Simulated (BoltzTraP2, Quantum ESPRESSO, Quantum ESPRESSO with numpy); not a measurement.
# InP: deformation potentials from strained cells, part 2 of 2

Wanted: volume and shear deformation potentials of InP, with elastic constants from the same runs.

Quantum ESPRESSO 7.5; DFT PBEsol, scalar-relativistic, plane waves, PseudoDojo norm-conserving pseudopotentials.

So far. Step 6 (Ground state of the strained cell: uniform, -1 %): The run ends at a pressure of 2.96 GPa. Step 8 (Ground state of the strained cell: along z, +1 %): The run ends at a pressure of 0.01 GPa.

The database entry behind the starting cell differs from later determinations by our own check (0.1 to 0.3 % short, probably kX units), so it need not match the best structure at ambient conditions.

## Step 10: Ground state of the strained cell: along z, -1 %

The same strain reversed: the difference of the two runs gives the linear term.

The cell differs from the one that the last finished run ended in (a 4.165 → 4.124 Å, b 4.165 → 4.124 Å, α 60.2 → 59.8°, β 60.2 → 59.8°, γ 59.7 → 60.3°).

File scf.in:

```
&CONTROL
  calculation = 'scf'
  prefix      = 'x'
  outdir      = './tmp'
  pseudo_dir  = './pseudo'
  tprnfor     = .true.
  tstress     = .true.
/
&SYSTEM
  ibrav       = 0
  nat         = 2
  ntyp        = 2
  ecutwfc     = 70.0
  occupations = 'fixed'
  nbnd        = 11
/
&ELECTRONS
  conv_thr         = 1.0d-10
  mixing_beta      = 0.7
  electron_maxstep = 100
/
ATOMIC_SPECIES
 In    114.8180  In.upf
 P      30.9738  P.upf
CELL_PARAMETERS angstrom
     0.000000000    2.930500000    2.901195000
     2.930500000    0.000000000    2.901195000
     2.930500000    2.930500000    0.000000000
ATOMIC_POSITIONS crystal
 In     0.000000000   0.000000000   0.000000000
 P      0.750000000   0.750000000   0.750000000
K_POINTS automatic
 6 6 6 0 0 0
```

Run with:

```sh
$ OMP_NUM_THREADS=1 mpirun -n 8 pw.x -nk 8 -in scf.in > scf.out
```

Output:

```text
[banner, memory and clock lines left out]
Program PWSCF v.7.5

     Message from routine setup:
     using ibrav=0 with symmetry is DISCOURAGED, use correct ibrav instead

     G-vector sticks info

     bravais-lattice index     =            0
     lattice parameter (alat)  =       7.7926  a.u.
     unit-cell volume          =     336.2691 (a.u.)^3
     number of atoms/cell      =            2
     number of atomic types    =            2
     number of electrons       =        18.00
[...]
atom    2 type  2   force =     0.00000000    0.00000000   -0.00000000

     Total force =     0.000000     Total SCF correction =     0.000000

     Computing stress (Cartesian axis) and pressure

          total   stress  (Ry/bohr**3)                   (kbar)     P=       14.15
   0.00008695  -0.00000000  -0.00000000           12.79       -0.00       -0.00
  -0.00000000   0.00008695   0.00000000           -0.00       12.79        0.00
  -0.00000000  -0.00000000   0.00011465           -0.00       -0.00       16.86

     XML data file, charge density, pseudopotentials, collected wavefunctions
[key lines of the parts left out:]
!    total energy              =    -146.46658122 Ry
convergence has been achieved in  10 iterations
```

Wall time 4.2 s (8 MPI ranks of Arm Neoverse V2, shared host); peak memory 0.25 GiB; 33 s of CPU time.

The run ends at a pressure of 1.41 GPa.

## Step 11: Strained cell: along z, -1 %

File bands.in:

```
&CONTROL
  verbosity = 'high'
  calculation = 'bands'
  prefix      = 'x'
  outdir      = './tmp'
  pseudo_dir  = './pseudo'
/
&SYSTEM
  nbnd = 17
  ibrav       = 0
  nat         = 2
  ntyp        = 2
  ecutwfc     = 70.0
  occupations = 'fixed'
/
&ELECTRONS
  diago_full_acc = .true.
  diago_thr_init = 1.0d-9
  conv_thr         = 1.0d-10
  mixing_beta      = 0.7
  electron_maxstep = 100
/
ATOMIC_SPECIES
 In    114.8180  In.upf
 P      30.9738  P.upf
CELL_PARAMETERS angstrom
     0.000000000    2.930500000    2.901195000
     2.930500000    0.000000000    2.901195000
     2.930500000    2.930500000    0.000000000
ATOMIC_POSITIONS crystal
 In     0.000000000   0.000000000   0.000000000
 P      0.750000000   0.750000000   0.750000000
K_POINTS crystal
 2
   0.000000000  0.000000000  0.000000000 1
   0.000000000  0.000000000  0.000000000 1
```

Run with:

```sh
$ OMP_NUM_THREADS=1 mpirun -n 8 pw.x -nk 8 -in bands.in > bands.out
```

Output:

```text
[banner, memory and clock lines left out]
Program PWSCF v.7.5

     Atomic positions and unit cell read from directory:
     ./tmp/x.save/

     Message from routine setup:
     using ibrav=0 with symmetry is DISCOURAGED, use correct ibrav instead

     Message from routine divide_et_impera:
     suboptimal parallelization: some nodes have no k-points

     G-vector sticks info

     bravais-lattice index     =            0
     lattice parameter (alat)  =       7.7926  a.u.
     unit-cell volume          =     336.2691 (a.u.)^3
     number of atoms/cell      =            2
[...]
Davidson diagonalization with overlap

     Computing kpt #:     1  of     1 on this pool

     ethr =  1.00E-09,  avg # of iterations = 56.0

     End of band structure calculation

          k = 0.0000 0.0000 0.0000 (  3343 PWs)   bands (ev):

    -7.0657  -7.0657  -7.0629  -6.9080  -6.9067  -4.4397   7.1614   7.1614
     7.2088   7.8420  11.1783  11.1931  11.1931  15.5829  16.4942  16.6477
    18.2074

          k = 0.0000 0.0000 0.0000 (  3343 PWs)   bands (ev):

    -7.0657  -7.0657  -7.0629  -6.9080  -6.9067  -4.4397   7.1614   7.1614
     7.2088   7.8420  11.1783  11.1931  11.1931  15.5829  16.4942  16.6477
    18.2074

     XML data file, pseudopotentials, collected wavefunctions
```

Wall time 1.5 s (8 MPI ranks); peak memory 0.25 GiB.

From the highest filled level of the list; bands 1 to 9 are filled. Levels at the listed points:

| k1 | k2 | k3 | band 7 (eV) | band 8 (eV) | band 9 (eV) | band 10 (eV) | band 11 (eV) | band 12 (eV) |
| --- | --- | --- | --- | --- | --- | --- | --- | --- |
| 0 | 0 | 0 | -0.0474 | -0.0474 | 0 | 0.6332 | 3.97 | 3.984 |
| 0 | 0 | 0 | -0.0474 | -0.0474 | 0 | 0.6332 | 3.97 | 3.984 |

## Step 12: Ground state of the strained cell: shear along [111], +1 %

A shear along [111] gives the trigonal potential and C44. The ions follow it, since the sublattices can shift against each other.

The cell differs from the one that the last finished run ended in (a 4.124 → 4.186 Å, b 4.124 → 4.186 Å, c 4.144 → 4.186 Å, α 59.8 → 58.7°, β 59.8 → 58.7°, γ 60.3 → 58.7°).

File relax.in:

```
&CONTROL
  calculation   = 'relax'
  prefix        = 'x'
  outdir        = './tmp'
  pseudo_dir    = './pseudo'
  tprnfor       = .true.
  tstress       = .true.
  forc_conv_thr = 2.0d-05
  etot_conv_thr = 1.0d-07
  nstep         = 40
/
&SYSTEM
  ibrav       = 0
  nat         = 2
  ntyp        = 2
  ecutwfc     = 70.0
  occupations = 'fixed'
  nbnd        = 11
/
&ELECTRONS
  conv_thr         = 1.0d-10
  mixing_beta      = 0.7
  electron_maxstep = 100
/
&IONS
/
ATOMIC_SPECIES
 In    114.8180  In.upf
 P      30.9738  P.upf
CELL_PARAMETERS angstrom
     0.058610000    2.959805000    2.959805000
     2.959805000    0.058610000    2.959805000
     2.959805000    2.959805000    0.058610000
ATOMIC_POSITIONS crystal
 In     0.000000000   0.000000000   0.000000000
 P      0.750000000   0.750000000   0.750000000
K_POINTS automatic
 6 6 6 0 0 0
```

Run with:

```sh
$ OMP_NUM_THREADS=1 mpirun -n 8 pw.x -nk 8 -in relax.in > relax.out
```

Output:

```text
[banner, memory and clock lines left out]
Program PWSCF v.7.5

     Message from routine setup:
     using ibrav=0 with symmetry is DISCOURAGED, use correct ibrav instead

     G-vector sticks info

     bravais-lattice index     =            0
     lattice parameter (alat)  =       7.9108  a.u.
     unit-cell volume          =     339.5645 (a.u.)^3
     number of atoms/cell      =            2
     number of atomic types    =            2
     number of electrons       =        18.00
[...]
Gradient error          =      2.3E-06 Ry/Bohr

     bfgs converged in   5 scf cycles and   4 bfgs steps
     (criteria: energy <  1.0E-07 Ry, force <  2.0E-05 Ry/Bohr)

     End of BFGS Geometry Optimization

     Final energy             =    -146.4662486940 Ry

     File ./tmp/x.bfgs deleted, as requested
Begin final coordinates

ATOMIC_POSITIONS (crystal)
In              -0.0016556732       -0.0016556732       -0.0016556732
P                0.7516556732        0.7516556732        0.7516556732
End final coordinates

     XML data file, charge density, pseudopotentials, collected wavefunctions
[key lines of the parts left out:]
!    total energy              =    -146.46624869 Ry
convergence has been achieved in   4 iterations
```

Elapsed: 12 s, on 8 MPI ranks; peak memory 0.25 GiB.

The relaxation ends 2.2 meV an atom lower, with a largest force of 1.0e-4 eV/Å.

## Step 13: Strained cell: shear along [111], +1 %

File bands.in:

```
&CONTROL
  verbosity = 'high'
  calculation   = 'bands'
  prefix        = 'x'
  outdir        = './tmp'
  pseudo_dir    = './pseudo'
/
&SYSTEM
  nbnd = 17
  ibrav       = 0
  nat         = 2
  ntyp        = 2
  ecutwfc     = 70.0
  occupations = 'fixed'
/
&ELECTRONS
  diago_full_acc = .true.
  diago_thr_init = 1.0d-9
  conv_thr         = 1.0d-10
  mixing_beta      = 0.7
  electron_maxstep = 100
/
ATOMIC_SPECIES
 In    114.8180  In.upf
 P      30.9738  P.upf
CELL_PARAMETERS angstrom
     0.058610000    2.959805000    2.959805000
     2.959805000    0.058610000    2.959805000
     2.959805000    2.959805000    0.058610000
ATOMIC_POSITIONS crystal
 In    -0.001655673  -0.001655673  -0.001655673
 P      0.751655673   0.751655673   0.751655673
K_POINTS crystal
 2
   0.000000000  0.000000000  0.000000000 1
   0.000000000  0.000000000  0.000000000 1
```

Run with:

```sh
$ OMP_NUM_THREADS=1 mpirun -n 8 pw.x -nk 8 -in bands.in > bands.out
```

Output:

```text
[banner, memory and clock lines left out]
Program PWSCF v.7.5

     Atomic positions and unit cell read from directory:
     ./tmp/x.save/

     Message from routine setup:
     using ibrav=0 with symmetry is DISCOURAGED, use correct ibrav instead

     Message from routine divide_et_impera:
     suboptimal parallelization: some nodes have no k-points

     G-vector sticks info

     bravais-lattice index     =            0
     lattice parameter (alat)  =       7.9108  a.u.
     unit-cell volume          =     339.5645 (a.u.)^3
     number of atoms/cell      =            2
[...]
Davidson diagonalization with overlap

     Computing kpt #:     1  of     1 on this pool

     ethr =  1.00E-09,  avg # of iterations = 58.0

     End of band structure calculation

          k = 0.0000 0.0000 0.0000 (  3377 PWs)   bands (ev):

    -7.1687  -7.1687  -7.1685  -7.0165  -7.0165  -4.4963   6.9091   7.1211
     7.1211   7.6418  10.8785  11.1752  11.1752  15.4212  16.4341  16.4341
    18.0658

          k = 0.0000 0.0000 0.0000 (  3377 PWs)   bands (ev):

    -7.1687  -7.1687  -7.1685  -7.0165  -7.0165  -4.4963   6.9091   7.1211
     7.1211   7.6418  10.8785  11.1752  11.1752  15.4212  16.4341  16.4341
    18.0658

     XML data file, pseudopotentials, collected wavefunctions
```

Run time: 1.5 s. Hardware: 8 MPI ranks; peak memory 0.25 GiB; 12 s of CPU time.

From the highest filled level of the list; bands 1 to 9 are filled. Levels at the listed points:

| k1 | k2 | k3 | band 7 (eV) | band 8 (eV) | band 9 (eV) | band 10 (eV) | band 11 (eV) | band 12 (eV) |
| --- | --- | --- | --- | --- | --- | --- | --- | --- |
| 0 | 0 | 0 | -0.212 | 0 | 0 | 0.5207 | 3.757 | 4.054 |
| 0 | 0 | 0 | -0.212 | 0 | 0 | 0.5207 | 3.757 | 4.054 |

## Step 14: Ground state of the strained cell: shear along [111], -1 %

The same strain reversed: the difference of the two runs gives the linear term.

The cell differs from the one that the last finished run ended in (a 4.186 → 4.103 Å, b 4.186 → 4.103 Å, c 4.186 → 4.103 Å, α 58.7 → 61.3°, β 58.7 → 61.3°, γ 58.7 → 61.3°).

relax.in, as its differences from that of step 12:

```diff
@@ -30,5 +30,5 @@
 CELL_PARAMETERS angstrom
-     0.058610000    2.959805000    2.959805000
-     2.959805000    0.058610000    2.959805000
-     2.959805000    2.959805000    0.058610000
+    -0.058610000    2.901195000    2.901195000
+     2.901195000   -0.058610000    2.901195000
+     2.901195000    2.901195000   -0.058610000
 ATOMIC_POSITIONS crystal
```

Run with:

```sh
$ OMP_NUM_THREADS=1 mpirun -n 8 pw.x -nk 8 -in relax.in > relax.out
```

Output:

```text
[banner, memory and clock lines left out]
Program PWSCF v.7.5

     Message from routine setup:
     using ibrav=0 with symmetry is DISCOURAGED, use correct ibrav instead

     G-vector sticks info

     bravais-lattice index     =            0
     lattice parameter (alat)  =       7.7542  a.u.
     unit-cell volume          =     339.5632 (a.u.)^3
     number of atoms/cell      =            2
     number of atomic types    =            2
     number of electrons       =        18.00
[...]
Gradient error          =      1.4E-06 Ry/Bohr

     bfgs converged in   5 scf cycles and   4 bfgs steps
     (criteria: energy <  1.0E-07 Ry, force <  2.0E-05 Ry/Bohr)

     End of BFGS Geometry Optimization

     Final energy             =    -146.4662604175 Ry

     File ./tmp/x.bfgs deleted, as requested
Begin final coordinates

ATOMIC_POSITIONS (crystal)
In               0.0018212103        0.0018212103        0.0018212103
P                0.7481787897        0.7481787897        0.7481787897
End final coordinates

     XML data file, charge density, pseudopotentials, collected wavefunctions
[key lines of the parts left out:]
!    total energy              =    -146.46626042 Ry
convergence has been achieved in   4 iterations
```

The job ended after 12 s (8 MPI ranks; peak memory 0.25 GiB).

The relaxation ends 2.8 meV an atom lower, with a largest force of 6.3e-5 eV/Å.

## Step 15: Strained cell: shear along [111], -1 %

bands.in, as its differences from that of step 13:

```diff
@@ -26,8 +26,8 @@
 CELL_PARAMETERS angstrom
-     0.058610000    2.959805000    2.959805000
-     2.959805000    0.058610000    2.959805000
-     2.959805000    2.959805000    0.058610000
+    -0.058610000    2.901195000    2.901195000
+     2.901195000   -0.058610000    2.901195000
+     2.901195000    2.901195000   -0.058610000
 ATOMIC_POSITIONS crystal
- In    -0.001655673  -0.001655673  -0.001655673
- P      0.751655673   0.751655673   0.751655673
+ In     0.001821210   0.001821210   0.001821210
+ P      0.748178790   0.748178790   0.748178790
 K_POINTS crystal
```

Run with:

```sh
$ OMP_NUM_THREADS=1 mpirun -n 8 pw.x -nk 8 -in bands.in > bands.out
```

Output:

```text
[banner, memory and clock lines left out]
Program PWSCF v.7.5

     Atomic positions and unit cell read from directory:
     ./tmp/x.save/

     Message from routine setup:
     using ibrav=0 with symmetry is DISCOURAGED, use correct ibrav instead

     Message from routine divide_et_impera:
     suboptimal parallelization: some nodes have no k-points

     G-vector sticks info

     bravais-lattice index     =            0
     lattice parameter (alat)  =       7.7542  a.u.
     unit-cell volume          =     339.5632 (a.u.)^3
     number of atoms/cell      =            2
[...]
Davidson diagonalization with overlap

     Computing kpt #:     1  of     1 on this pool

     ethr =  1.00E-09,  avg # of iterations = 53.0

     End of band structure calculation

          k = 0.0000 0.0000 0.0000 (  3377 PWs)   bands (ev):

    -7.1687  -7.1687  -7.1683  -7.0164  -7.0164  -4.4962   6.9879   6.9879
     7.1725   7.6468  10.9596  10.9596  11.3077  15.4215  16.4339  16.4339
    18.0980

          k = 0.0000 0.0000 0.0000 (  3377 PWs)   bands (ev):

    -7.1687  -7.1687  -7.1683  -7.0164  -7.0164  -4.4962   6.9879   6.9879
     7.1725   7.6468  10.9596  10.9596  11.3077  15.4215  16.4339  16.4339
    18.0980

     XML data file, pseudopotentials, collected wavefunctions
```

Elapsed: 1.4 s, on 8 MPI ranks; peak memory 0.25 GiB.

From the highest filled level of the list; bands 1 to 9 are filled. Levels at the listed points:

| k1 | k2 | k3 | band 7 (eV) | band 8 (eV) | band 9 (eV) | band 10 (eV) | band 11 (eV) | band 12 (eV) |
| --- | --- | --- | --- | --- | --- | --- | --- | --- |
| 0 | 0 | 0 | -0.1847 | -0.1847 | 0 | 0.4743 | 3.787 | 3.787 |
| 0 | 0 | 0 | -0.1847 | -0.1847 | 0 | 0.4743 | 3.787 | 3.787 |

## Step 16: Deformation potentials

Levels of different cells share no zero. Differences between bands need none; single edges are taken against the potential at the nuclei and a deep semicore band.

This step: DFT PBEsol, scalar-relativistic, plane waves, PseudoDojo norm-conserving pseudopotentials (Quantum ESPRESSO with numpy post-processing).

Numbers from this step:

| Property | Result |
| --- | --- |
| bulk modulus | 70.2 GPa |
| conduction volume potential | -8.082 eV, from the deepest semicore band |
| valence volume potential | -2.682 eV, from the deepest semicore band |
| C11 | 97.9 GPa |
| C12 | 56.2 GPa |
| C44 | 43.2 GPa |
| shear deformation potential b | -1.588 eV (Bir-Pikus, valence band at Γ) |
| shear deformation potential d | -3.817 eV (Bir-Pikus, valence band at Γ) |
| effective acoustic potentials | 8.08, 6.35 eV, electrons and holes, as the scattering model takes them: the volume part, with a shear part where a uniaxial potential or b and d were obtained; below cubic symmetry the r.m.s. over the strain directions that were run, each counted once |
| volume deformation potential of the gap | -5.4 eV, dE_gap/dlnV |
| pressure coefficient of the gap | 76.9 meV/GPa |

Central differences at +-0.01; hydro per unit volume strain; trig: xy = yz = xz; mean over a degenerate set; potential at the nuclei: smooth potential under a Gaussian of 0.2 Å, mean over atoms; neither reference gives absolute potentials. Deformation, by row:

| strain | band | point | kx (Å⁻¹) | ky (Å⁻¹) | kz (Å⁻¹) | dE/d(strain), from the electrostatic potential at the nuclei (eV) | the same from the deepest semicore band (eV) | lowest branch less the mean (eV) | highest branch less the mean (eV) |
| --- | --- | --- | --- | --- | --- | --- | --- | --- | --- |
| hydro | conduction | Γ | 0 | 0 | 0 | -6.504 | -8.082 | - | - |
| hydro | valence | Γ | 0 | 0 | 0 | -1.104 | -2.682 | 0 | 0 |
| zz | conduction | Γ | 0 | 0 | 0 | -6.505 | -8.082 | - | - |
| zz | valence | Γ | 0 | 0 | 0 | -1.1 | -2.678 | -3.176 | 1.588 |
| trig | conduction | Γ | 0 | 0 | 0 | -0.245 | -0.241 | - | - |
| trig | valence | Γ | 0 | 0 | 0 | 0.053 | 0.057 | -13.22 | 6.611 |

One per cent more volume, by uniform scaling, moves the gap of 0.61 eV by -54 meV.

## Step 17: Results

```json
{
 "bulk modulus": "70.2 GPa",
 "conduction volume potential": "-8.082 eV, from the deepest semicore band",
 "valence volume potential": "-2.682 eV, from the deepest semicore band",
 "C11": "97.9 GPa",
 "C12": "56.2 GPa",
 "C44": "43.2 GPa",
 "shear deformation potential b": "-1.588 eV (Bir-Pikus, valence band at Γ)",
 "shear deformation potential d": "-3.817 eV (Bir-Pikus, valence band at Γ)",
 "effective acoustic potentials": "8.08, 6.35 eV, electrons and holes, as the scattering model takes them: the volume part, with a shear part where a uniaxial potential or b and d were obtained; below cubic symmetry the r.m.s. over the strain directions that were run, each counted once",
 "volume deformation potential of the gap": "-5.4 eV, dE_gap/dlnV",
 "pressure coefficient of the gap": "76.9 meV/GPa"
}
```

The gap changes by -5.40 eV per unit of uniform volume strain, and by 77 meV per GPa of hydrostatic pressure. Uniform shrinking of the cell opens the gap. Differences between bands need no reference. Shifts of a single edge depend on the reference, and neither one used here is absolute. Spin–orbit coupling is left out, which can shift and split bands of the heavier elements.

[Launcher and loader lines and one remark on files are left out of these logs.]

[Logs are printed without paths, hosts, clocks, repeated set-up lines and the standing remarks that a program may print on its own settings, such as how far it seeks lower states.]

[Hosts, paths, dates, database ids (printed as entryN), source tags and the programs' standing remarks are cut or masked in the printed files.]
